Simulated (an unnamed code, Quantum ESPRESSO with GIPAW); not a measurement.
# Working through the 27Al shielding tensor of SrAl2B2O7

A GIPAW calculation (PBEsol, plane-wave PAW, Quantum ESPRESSO with GIPAW in a patched development version; no macroscopic shape term) gives this shielding tensor, in ppm and Cartesian axes, for one Al site of SrAl2B2O7 (atom 2; AlO4; site symmetry 3):

```
    469.07       -9.56        0.00
      9.56      469.07        0.00
      0.00        0.00      519.74
```

The cell is the R32 form of a database entry, static and at 0 K.

**Task.** Find the isotropic shielding, the principal values, span and skew, and the reduced anisotropy and asymmetry.

1. The isotropic value is a third of the trace: (469.07 + 469.07 + 519.74) / 3 = 486.0 ppm.

2. Line positions depend to first order on the symmetric part alone, (σ + σᵀ)/2. The antisymmetric part, at most 9.6 ppm here, drops out. Less the isotropic value, the symmetric part is

```
    -16.89        0.00        0.00
      0.00      -16.89        0.00
      0.00        0.00       33.78
```

3. For this traceless matrix D, let p = tr(D²)/6 = 285.3 and q = det(D)/2 = 4818. With φ = arccos(q / p^(3/2)) / 3 = 0.00°, the eigenvalues are 2√p cos(φ + 120°·m): 33.8, -16.9 and -16.9. So σ11 = 469.1, σ22 = 469.1 and σ33 = 519.7 ppm.

4. Span Ω = σ33 − σ11 = 50.7 ppm. Skew κ = 3(σ_iso − σ22)/Ω = 1.00.

5. In the Haeberlen order, zz is the value farthest from σ_iso (519.7), yy the nearest (469.1). The reduced anisotropy is σ_zz − σ_iso = 33.8 ppm and η = (σ_yy − σ_xx)/(σ_zz − σ_iso) = 0.00. η = 0 and κ = ±1 follow from the axis through the site.

6. From the shielding alone, a static powder pattern of a rigid site is 50.7 ppm wide, with its peak 50.7 ppm from the most shielded edge; the quadrupolar coupling of this nucleus reshapes it and can swamp it.

Wall times in the study that this comes from, which may hold more runs than are used here (PBEsol, SrAl2B2O7, 12 atoms, k-mesh 4×4×4, cutoff 55 Ry), all on 4 MPI ranks of Arm Neoverse V2, shared host:

| program | run | wall time |
| --- | --- | --- |
| Quantum ESPRESSO's pw.x | SCF | 3.3 min |
| Quantum ESPRESSO's gipaw.x | NMR shieldings | 26 min |

Each time is that of one step. Some steps read the files of earlier runs, which need not all be listed here.

[Banner, clock, file and message-heading lines were taken out of the pw.x and gipaw.x logs.]

[Logs are printed without paths, hosts, clocks, repeated set-up lines and the standing remarks that a program may print on its own settings, such as how far it seeks lower states.]

[Hosts, paths, dates, database ids (printed as entryN), source tags and the programs' standing remarks are cut or masked in the printed files.]

[This study's Quantum ESPRESSO runs used a patched development version (8.0dev).]
